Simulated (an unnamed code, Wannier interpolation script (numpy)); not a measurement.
# TaC: Hall response under strain

Aim: follow the Hall conductivities of TaC as the cell is strained.

Main program and level: unnamed code; PBEsol, plane waves, spinors with spin–orbit coupling; Wannier interpolation.

The database entry behind the starting cell differs from later determinations by our own check (0.1 to 0.3 % short, probably kX units), so it need not match the best structure at ambient conditions.

**1. The starting structure**

Symmetry: Fm-3m, No. 225, cubic system. Conventional cell: a = 4.446 Å, b = 4.446 Å, c = 4.446 Å, α = 90.00°, β = 90.00°, γ = 90.00°. Ta has 6 C at 2.22 Å nearest. C has 6 Ta at 2.22 Å nearest. Farther neighbours are not listed.

The cell is taken from the Crystallography Open Database. 

**2. Self-consistent run, the unnamed code**

A spin Hall current needs spin–orbit coupling here, so the states are spinors from the start. The run fixes the density and the energy scale for the windows of the Wannier step. A path through the zone is solved too, as a test for the model.

Contents of input.yaml:

```yaml
crystal:
  lattice:
    - [0.0, 2.223, 2.223]
    - [2.223, 0.0, 2.223]
    - [2.223, 2.223, 0.0]
  atoms:
    - { symbol: Ta, position: [0.0, 0.0, 0.0] }
    - { symbol: C, position: [0.5, 0.5, 0.5] }
kpoints:
  mp_grid: { grid: [8, 8, 8] }
  band_path:
    path:
      - [0.0, 0.0, 0.0]
      - [0.5, 0.0, 0.5]
      - [0.625, 0.25, 0.625]
      - [0.375, 0.375, 0.75]
      - [0.0, 0.0, 0.0]
      - [0.5, 0.5, 0.5]
    npoints: 15
scf:
  occupations: { method: fermi_dirac, width: 0.05 }
  n_extra_bands: 19
  max_iter: 120
hamiltonian:
  xc: pbesol
magnetization:
  noncollinear: true
  spin_orbit: true
output:
  write_bands: true
  eigenvalues: true
checkpoint:
  write: ck
```

Command:

```console
$ dft run input.yaml --threads 4 --pin off --max-ram 9216MiB --backend cpu --events-out ev --progress --plain --runs-dir out
```

Numbers of over 12 decimals in the logs are rounded to 6 here.

Output:

```text
scf.n_extra_bands = 19 over 17 filled bands (N_el = 17.0): the run solves 36 bands
Engine: dft, x86_64-unknown-linux-gnu
Pseudopotentials: kind: paw_fr
Pseudopotential: Ta, paw_fr, valence charge 13, recommended cutoff 420 eV (normal), Ta.paw#standard-fr
Pseudopotential: C, paw_fr, valence charge 4, recommended cutoff 420 eV (normal), C.paw#standard-fr
Functional definition: PBEsol
[...]
k-point 0: bands = [... 13 lower, 18.4914, 18.8636, 18.8636, 19.3760, 19.3760, 19.6126, 19.6126, 19.6126, ... 15 higher]
  k-point 1: bands = [... 13 lower, 17.4437, 17.5851, 17.5851, 19.2830, 19.2830, 19.3488, 19.3488, 20.3370, ... 15 higher]
  k-point 2: bands = [... 13 lower, 15.8178, 15.9349, 15.9349, 20.3701, 20.3701, 20.4371, 20.4371, 21.0881, ... 15 higher]
  k-point 28: bands = [... 13 lower, 14.6775, 15.2607, 15.2607, 21.6092, 21.6092, 21.6295, 21.6295, 24.1413, ... 15 higher]
[key lines of the parts left out:]
SCF converged after 7 iterations
Magnetization: |M| = 0.0000 μB,  M = (+0.0000, +0.0000, +0.0000) μB
Free energy (F): -10076.639622 eV
Fermi energy:    20.184280 eV
```

It took 2.2 s on 4 threads of Intel Xeon Platinum 8488C (Sapphire Rapids), shared host; peak memory 0.46 GiB; 7.2 s of CPU time.

This step gave:

| Quantity | Value |
| --- | --- |
| Fermi energy | 20.18 eV |

The run, held to time reversal, converged; its Fermi energy lies at 20.18 eV on this program's zero.

**3. The Wannier set**

Hall sums need up to millions of k-points, far too many to solve directly. Wannier functions carry the Hamiltonian from a coarse mesh to any point. States in the frozen window are kept exactly on the mesh, and the wide outer window gives the s and p orbitals states to project on.

Trial orbitals: Ta 6s, Ta 6p, Ta 5d, C 2s and C 2p (26 spinor functions). The windows are counted from the Fermi energy of the run before: outer to 48.0 eV above it, frozen to 3.0 eV.

input.yaml, the sections that differ from step 2:

```yaml
kpoints:
  mp_grid: { grid: [8, 8, 8] }
checkpoint:
  read: ck
output:
  wannier:
    kmesh: [5, 5, 5]
    projections:
      - { species: Ta, l: s, shell: 6 }
      - { species: Ta, l: p, shell: 6 }
      - { species: Ta, l: d, shell: 5 }
      - { species: C, l: s, shell: 2 }
      - { species: C, l: p, shell: 2 }
    seedname: w
    disentanglement: { window: [5.04, 68.18], frozen_window: [5.04, 23.18] }
# crystal, scf, hamiltonian, magnetization: as in step 2
```

Output:

```text
Ta: the file doesn't list 6p, so it is added from the neutral free atom; the dataset's partial waves leave at most 8.4e-4 of an orbital's norm unspanned inside its sphere
[...]
Crystal: 2 atoms, lattice volume = 21.971 Å³
Basis set: ecut = 420 eV, 411 PW (Γ)
Bands: 36, of which v1, the nominal top of the filled ones, is band 17 counted from 1 (16 counted from 0)
[...]
k-point 0: bands = [... 13 lower, 18.4913, 18.8636, 18.8636, 19.3760, 19.3760, 19.6126, 19.6126, 19.6126, ... 15 higher]
  k-point 1: bands = [... 13 lower, 17.4437, 17.5851, 17.5851, 19.2830, 19.2830, 19.3488, 19.3488, 20.3370, ... 15 higher]
  k-point 2: bands = [... 13 lower, 15.8178, 15.9349, 15.9349, 20.3701, 20.3701, 20.4370, 20.4370, 21.0881, ... 15 higher]
  k-point 28: bands = [... 13 lower, 14.6775, 15.2607, 15.2607, 21.6092, 21.6092, 21.6295, 21.6295, 24.1413, ... 15 higher]
[key lines of the parts left out:]
SCF converged after 2 iterations
Magnetization: |M| = 0.0000 μB,  M = (+0.0000, +0.0000, +0.0000) μB
Free energy (F): -10076.639622 eV
Fermi energy:    20.184279 eV
```

It took 6.7 s on 4 threads; peak memory 0.7 GiB.

The run wrote the overlaps, projections and energies for the next step.

**4. Berry-phase sums**

Now the model is summed over the zone. Several meshes show the convergence; the finer ones use the symmetry of the state to skip equivalent points.

A script picks the subspace from the projections, lowers the spread by a short descent, and takes spin and orbital operators from the orthonormalised projections. Pairs of states closer than 0.02 eV are damped in the spin and orbital sums (the key broadening serves the optics alone). Meshes are rounded to multiples of the Wannier mesh, and the results are averaged over the point group, which imposes its zeros and equalities. The tops of the windows are set anew from the energies on the Wannier mesh. The key l_leaves_out drops the listed p shells from the orbital operator. 

Contents of berry.in:

```
seed = w
model = projections
fermi_energy = 20.18428
temperature = 300
threads = 4
electrons = 9
meshes = 30 30 30  65 65 65  100 100 100
reduce_mesh = true
outer_window = 5.04 67.37
frozen_window = 5.04 23.18
subspace_iterations = 15
spread_steps = 150
start = atomic
l_leaves_out = 2  # p shells of the metals
broadening = 0.05
bands_file = bands.tsv
path = 0 0 0  0.5 0 0.5  0.625 0.25 0.625  0.375 0.375 0.75  0 0 0  0.5 0.5 0.5
check_window = 1.5
```

Command:

```console
$ python berry.py berry.in
```

Output:

```text
Wannier interpolation of Berry-phase quantities

 bands 70, functions 26, k-points 125 (5 5 5), neighbours 8
 states in the outer window: 54 to 60; frozen: 10 to 18
 subspace: Omega_I = 18.9722 A^2 after 15 iterations; least singular value of the projections 6.31e-02; spread descent 18 steps; share on the trial orbitals 0.9875
 total spread 31.6312 A^2
   n      centre (A)                     spread (A^2)
   1    0.0000    0.0000    0.0000     1.7477
   2    0.0000    0.0000    0.0000     1.7477
   3    0.0000    0.0000    0.0000     1.8678
   4    0.0000    0.0000    0.0000     1.8678
   5    0.0000    0.0000    0.0000     1.8678
   6    0.0000    0.0000    0.0000     1.8678
[...]
sums are averaged over 96 operations of the point group (48 with time reversal)
 Fermi level of the model for 9 electrons at 300 K: 19.9896 eV (-195 meV from the typed one)

 bands on the path within 1.5 eV of the Fermi level: miss against the run's own, r.m.s. 22.4 meV, largest 71 meV (468 levels)
 model ready after 8 s

 anomalous Hall conductivity at the Fermi level (S/cm)
   mesh            T = 0: yz          zx          xy    |  T: yz          zx          xy       seconds   points summed
   30   30   30          0.0         0.0         0.0  |         0.0         0.0         0.0       9.6     27000
   65   65   65          0.0         0.0         0.0  |         0.0         0.0         0.0       3.8     10500
  100  100  100          0.0         0.0         0.0  |         0.0         0.0         0.0      10.8     32000
 mesh 30 30 30: spin Hall z:xy x:yz y:zx    -260.6    -260.6    -260.6; orbital    2157.5    2157.5    2157.5; Nernst   0.000   0.000   0.000
 mesh 65 65 65: spin Hall z:xy x:yz y:zx    -263.5    -263.5    -263.5; orbital    2156.4    2156.4    2156.4; Nernst   0.000   0.000   0.000
 mesh 100 100 100: spin Hall z:xy x:yz y:zx    -259.7    -259.7    -259.7; orbital    2155.2    2155.2    2155.2; Nernst   0.000   0.000   0.000
 largest part removed by the averaging on the shifted mesh 30 30 30 (noise of model and mesh): ahc 0, shc 17, ohc 48

 at the Fermi level, T = 300 K: states below 8.999, density of states 0.626 /eV a cell
[...]
plasma energies xx yy zz (eV):    8.216    8.216    8.216
[...]
spin Hall conductivity ((hbar/e) S/cm); rows current, columns field
   x         0.0        0.0        0.0
             0.0        0.0     -259.7
             0.0      259.7        0.0
   y         0.0        0.0      259.7
             0.0        0.0        0.0
          -259.7        0.0        0.0
   z         0.0     -259.7        0.0
           259.7        0.0        0.0
             0.0        0.0        0.0
 orbital (atom-centred) Hall conductivity ((hbar/e) S/cm); rows current, columns field
   x         0.0        0.0        0.0
             0.0        0.0     2155.2
             0.0    -2155.2        0.0
   y         0.0        0.0    -2155.2
             0.0        0.0        0.0
          2155.2        0.0        0.0
   z         0.0     2155.2        0.0
         -2155.2        0.0        0.0
             0.0        0.0        0.0
[...]
done after 32 s
```

Run time: 33 s. Hardware: 4 threads; peak memory 0.42 GiB.

Counting electrons on the dense mesh moves the Fermi energy by -195 meV from the typed one; the mesh and smearing of the self-consistent run and the miss of the model all enter. All sums of the script use the moved value.

The model follows the run's bands within 1.5 eV of the Fermi energy to 22 meV r.m.s. and 71 meV at worst, inside the 50 and 400 meV that were set as limits.

On the meshes from coarse to fine the spin Hall component z:xy at 300 K reads -261, -264 and -260 (hbar/e) S/cm. The last step changes it by about 1 %, so at the Fermi energy the sum has settled for this model.

T = 300 K, mesh [100, 100, 100]. Table of spin Hall conductivity, z:xy = x:yz = y:zx by shift of the Fermi energy, zero at the neutral filling:

shift of the Fermi energy (eV), spin Hall conductivity, z:xy = x:yz = y:zx ((hbar/e) S/cm) and a bar from the least value:
```
    -1.50       -456 
    -1.40       -376 ############
    -1.30       -340 ##################
    -1.20       -299 ########################
    -1.10       -264 #############################
    -1.00       -274 ############################
    -0.90       -328 ###################
    -0.80       -365 ##############
    -0.65       -328 ###################
    -0.55       -298 ########################
    -0.45       -279 ###########################
    -0.35       -272 ############################
    -0.25       -267 #############################
    -0.15       -262 #############################
    -0.05       -260 ##############################
     0.00       -260 ##############################
     0.05       -258 ##############################
     0.15       -259 ##############################
     0.25       -262 #############################
     0.35       -267 #############################
     0.45       -274 ############################
     0.55       -282 ##########################
     0.65       -294 #########################
     0.80       -316 #####################
     0.90       -328 ###################
     1.00       -363 ##############
     1.10       -360 ##############
     1.20       -385 ###########
     1.30       -372 #############
     1.40       -385 ###########
     1.50       -352 ################
```

**5. SCF on spinors, the unnamed code**

The cell is changed (volume strain -0.060, counted from the unstrained cell), and the chain is run anew.

The cell differs from the one that the last finished run ended in (a 3.144 → 3.080 Å, b 3.144 → 3.080 Å, c 3.144 → 3.080 Å).

input.yaml, the sections that differ from step 3:

```yaml
crystal:
  lattice:
    - [0.0, 2.17761992, 2.17761992]
    - [2.17761992, 0.0, 2.17761992]
    - [2.17761992, 2.17761992, 0.0]
  atoms:
    - { symbol: Ta, position: [0.0, 0.0, 0.0] }
    - { symbol: C, position: [0.5, 0.5, 0.5] }
kpoints:
  mp_grid: { grid: [8, 8, 8] }
  band_path:
    path:
      - [0.0, 0.0, 0.0]
      - [0.5, 0.0, 0.5]
      - [0.625, 0.25, 0.625]
      - [0.375, 0.375, 0.75]
      - [0.0, 0.0, 0.0]
      - [0.5, 0.5, 0.5]
    npoints: 15
output:
  write_bands: true
  eigenvalues: true
checkpoint:
  write: ck
# scf, hamiltonian, magnetization: as in step 3
```

Command:

```console
$ dft run input.yaml --threads 4 --pin off --max-ram 9216MiB --backend cpu --events-out ev --progress --plain --runs-dir out
```

Output:

```text
[...]
Crystal: 2 atoms, lattice volume = 20.653 Å³
Basis set: ecut = 420 eV, 411 PW (Γ)
Bands: 36, of which v1, the nominal top of the filled ones, is band 17 counted from 1 (16 counted from 0)
Symmetry: 48 space group operations + 48 with time reversal
[...]
k-points: 29 of 512
Projection manifold: j_resolved (fully-relativistic pseudo-atomic orbitals)
[...]
k-point 0: bands = [... 13 lower, 19.7486, 20.1176, 20.1176, 20.7032, 20.7032, 20.9572, 20.9572, 20.9572, ... 15 higher]
  k-point 1: bands = [... 13 lower, 18.6610, 18.7997, 18.7997, 20.5961, 20.5961, 20.6600, 20.6600, 21.7325, ... 15 higher]
  k-point 2: bands = [... 13 lower, 16.9320, 17.0479, 17.0479, 21.7795, 21.7795, 21.8413, 21.8413, 22.5402, ... 15 higher]
  k-point 28: bands = [... 13 lower, 15.8454, 16.4980, 16.4980, 23.1136, 23.1136, 23.1171, 23.1171, 25.9319, ... 15 higher]
[key lines of the parts left out:]
SCF converged after 7 iterations
Magnetization: |M| = 0.0000 μB,  M = (+0.0000, +0.0000, +0.0000) μB
Free energy (F): -10076.562107 eV
Fermi energy:    21.585834 eV
```

The job ended after 2.1 s (4 threads; peak memory 0.45 GiB).

Read from the output:

```
Fermi energy : 21.59 eV
```

The run, held to time reversal, converged; its Fermi energy lies at 21.59 eV on this program's zero.

**6. Wannier functions**

The Wannier step is made anew for this run.

Trial orbitals: Ta 6s, Ta 6p, Ta 5d, C 2s and C 2p (26 spinor functions). The windows are counted from the Fermi energy of the run before: outer to 48.0 eV above it, frozen to 3.0 eV.

input.yaml, the sections that differ from step 5:

```yaml
kpoints:
  mp_grid: { grid: [8, 8, 8] }
checkpoint:
  read: ck
output:
  wannier:
    kmesh: [5, 5, 5]
    projections:
      - { species: Ta, l: s, shell: 6 }
      - { species: Ta, l: p, shell: 6 }
      - { species: Ta, l: d, shell: 5 }
      - { species: C, l: s, shell: 2 }
      - { species: C, l: p, shell: 2 }
    seedname: w
    disentanglement: { window: [6.0, 69.59], frozen_window: [6.0, 24.59] }
# crystal, scf, hamiltonian, magnetization: as in step 5
```

Output:

```text
[...]
Crystal: 2 atoms, lattice volume = 20.653 Å³
Basis set: ecut = 420 eV, 411 PW (Γ)
Bands: 36, of which v1, the nominal top of the filled ones, is band 17 counted from 1 (16 counted from 0)
Symmetry: 48 space group operations + 48 with time reversal
[...]
k-points: 29 of 512
Projection manifold: j_resolved (fully-relativistic pseudo-atomic orbitals)
[...]
k-point 0: bands = [... 13 lower, 19.7486, 20.1176, 20.1176, 20.7032, 20.7032, 20.9572, 20.9572, 20.9572, ... 15 higher]
  k-point 1: bands = [... 13 lower, 18.6610, 18.7997, 18.7997, 20.5961, 20.5961, 20.6600, 20.6600, 21.7325, ... 15 higher]
  k-point 2: bands = [... 13 lower, 16.9320, 17.0479, 17.0479, 21.7795, 21.7795, 21.8413, 21.8413, 22.5402, ... 15 higher]
  k-point 28: bands = [... 13 lower, 15.8454, 16.4980, 16.4980, 23.1136, 23.1136, 23.1171, 23.1171, 25.9319, ... 15 higher]
[key lines of the parts left out:]
SCF converged after 2 iterations
Magnetization: |M| = 0.0000 μB,  M = (+0.0000, +0.0000, +0.0000) μB
Free energy (F): -10076.562107 eV
Fermi energy:    21.585833 eV
```

Run time: 6 s. Hardware: 4 threads; peak memory 0.69 GiB.

The run wrote the overlaps, projections and energies for the next step.

**7. Interpolation on dense meshes**

The script again builds its own model from the overlaps and sums it.

Contents of berry.in:

```
seed = w
model = projections
fermi_energy = 21.58583
temperature = 300
threads = 4
electrons = 9
meshes = 30 30 30  65 65 65  100 100 100
reduce_mesh = true
outer_window = 6.0 67.53
frozen_window = 6.0 24.59
subspace_iterations = 15
spread_steps = 150
start = atomic
broadening = 0.05
bands_file = bands.tsv
path = 0 0 0  0.5 0 0.5  0.625 0.25 0.625  0.375 0.375 0.75  0 0 0  0.5 0.5 0.5
check_window = 1.5
```

Command:

```console
$ python berry.py berry.in
```

Output:

```text
Wannier interpolation of Berry-phase quantities

 bands 66, functions 26, k-points 125 (5 5 5), neighbours 8
 states in the outer window: 52 to 56; frozen: 10 to 18
 subspace: Omega_I = 19.0578 A^2 after 15 iterations; least singular value of the projections 5.62e-02; spread descent 18 steps; share on the trial orbitals 0.9885
 total spread 31.5861 A^2
   n      centre (A)                     spread (A^2)
   1    0.0000    0.0000    0.0000     1.7480
   2    0.0000    0.0000    0.0000     1.7480
   3    0.0000    0.0000    0.0000     1.8976
   4    0.0000    0.0000    0.0000     1.8976
   5    0.0000    0.0000    0.0000     1.8976
   6    0.0000    0.0000    0.0000     1.8976
[...]
sums are averaged over 96 operations of the point group (48 with time reversal)
 Fermi level of the model for 9 electrons at 300 K: 21.3638 eV (-222 meV from the typed one)

 bands on the path within 1.5 eV of the Fermi level: miss against the run's own, r.m.s. 23.5 meV, largest 77 meV (436 levels)
 model ready after 7 s

 anomalous Hall conductivity at the Fermi level (S/cm)
   mesh            T = 0: yz          zx          xy    |  T: yz          zx          xy       seconds   points summed
   30   30   30          0.0         0.0         0.0  |         0.0         0.0         0.0       9.1     27000
   65   65   65          0.0         0.0         0.0  |         0.0         0.0         0.0       3.7     10500
  100  100  100          0.0         0.0         0.0  |         0.0         0.0         0.0      10.7     32000
 mesh 30 30 30: spin Hall z:xy x:yz y:zx    -249.3    -249.3    -249.3; orbital    2411.9    2411.9    2411.9; Nernst   0.000   0.000   0.000
 mesh 65 65 65: spin Hall z:xy x:yz y:zx    -255.3    -255.3    -255.3; orbital    2411.1    2411.1    2411.1; Nernst   0.000   0.000   0.000
 mesh 100 100 100: spin Hall z:xy x:yz y:zx    -250.1    -250.1    -250.1; orbital    2409.9    2409.9    2409.9; Nernst   0.000   0.000   0.000
 largest part removed by the averaging on the shifted mesh 30 30 30 (noise of model and mesh): ahc 0, shc 18, ohc 55

 at the Fermi level, T = 300 K: states below 8.999, density of states 0.584 /eV a cell
[...]
plasma energies xx yy zz (eV):    8.554    8.554    8.554
[...]
spin Hall conductivity ((hbar/e) S/cm); rows current, columns field
   x         0.0        0.0        0.0
             0.0        0.0     -250.1
             0.0      250.1        0.0
   y         0.0        0.0      250.1
             0.0        0.0        0.0
          -250.1        0.0        0.0
   z         0.0     -250.1        0.0
           250.1        0.0        0.0
             0.0        0.0        0.0
 orbital (atom-centred) Hall conductivity ((hbar/e) S/cm); rows current, columns field
   x         0.0        0.0        0.0
             0.0        0.0     2409.9
             0.0    -2409.9        0.0
   y         0.0        0.0    -2409.9
             0.0        0.0        0.0
          2409.9        0.0        0.0
   z         0.0     2409.9        0.0
         -2409.9        0.0        0.0
             0.0        0.0        0.0
[...]
done after 31 s
```

Elapsed: 31 s, on 4 threads; peak memory 0.38 GiB; 1.8 min of CPU time.

Counting electrons on the dense mesh moves the Fermi energy by -222 meV from the typed one; the mesh and smearing of the self-consistent run and the miss of the model all enter. All sums of the script use the moved value.

The model follows the run's bands within 1.5 eV of the Fermi energy to 24 meV r.m.s. and 77 meV at worst, inside the 50 and 400 meV that were set as limits.

On the meshes from coarse to fine the spin Hall component z:xy at 300 K reads -249, -255 and -250 (hbar/e) S/cm. The last step changes it by about 2 %, so at the Fermi energy the sum has settled for this model.

(Continued in part 2 of 2.)

[Logs and program files are shortened in this print: banners, set-up blocks, solver, clock and traceback lines can be left out without a mark of their own.]

[Logs are printed without paths, hosts, clocks, repeated set-up lines and the standing remarks that a program may print on its own settings, such as how far it seeks lower states.]

[Hosts, paths, dates, database ids (printed as entryN), source tags and the programs' standing remarks are cut or masked in the printed files.]

[Where a cell is said to come from a database of computed structures, the database is the Materials Project.]

[Lattice constants of own cells that a recipe calls measured were typed without a cited source.]
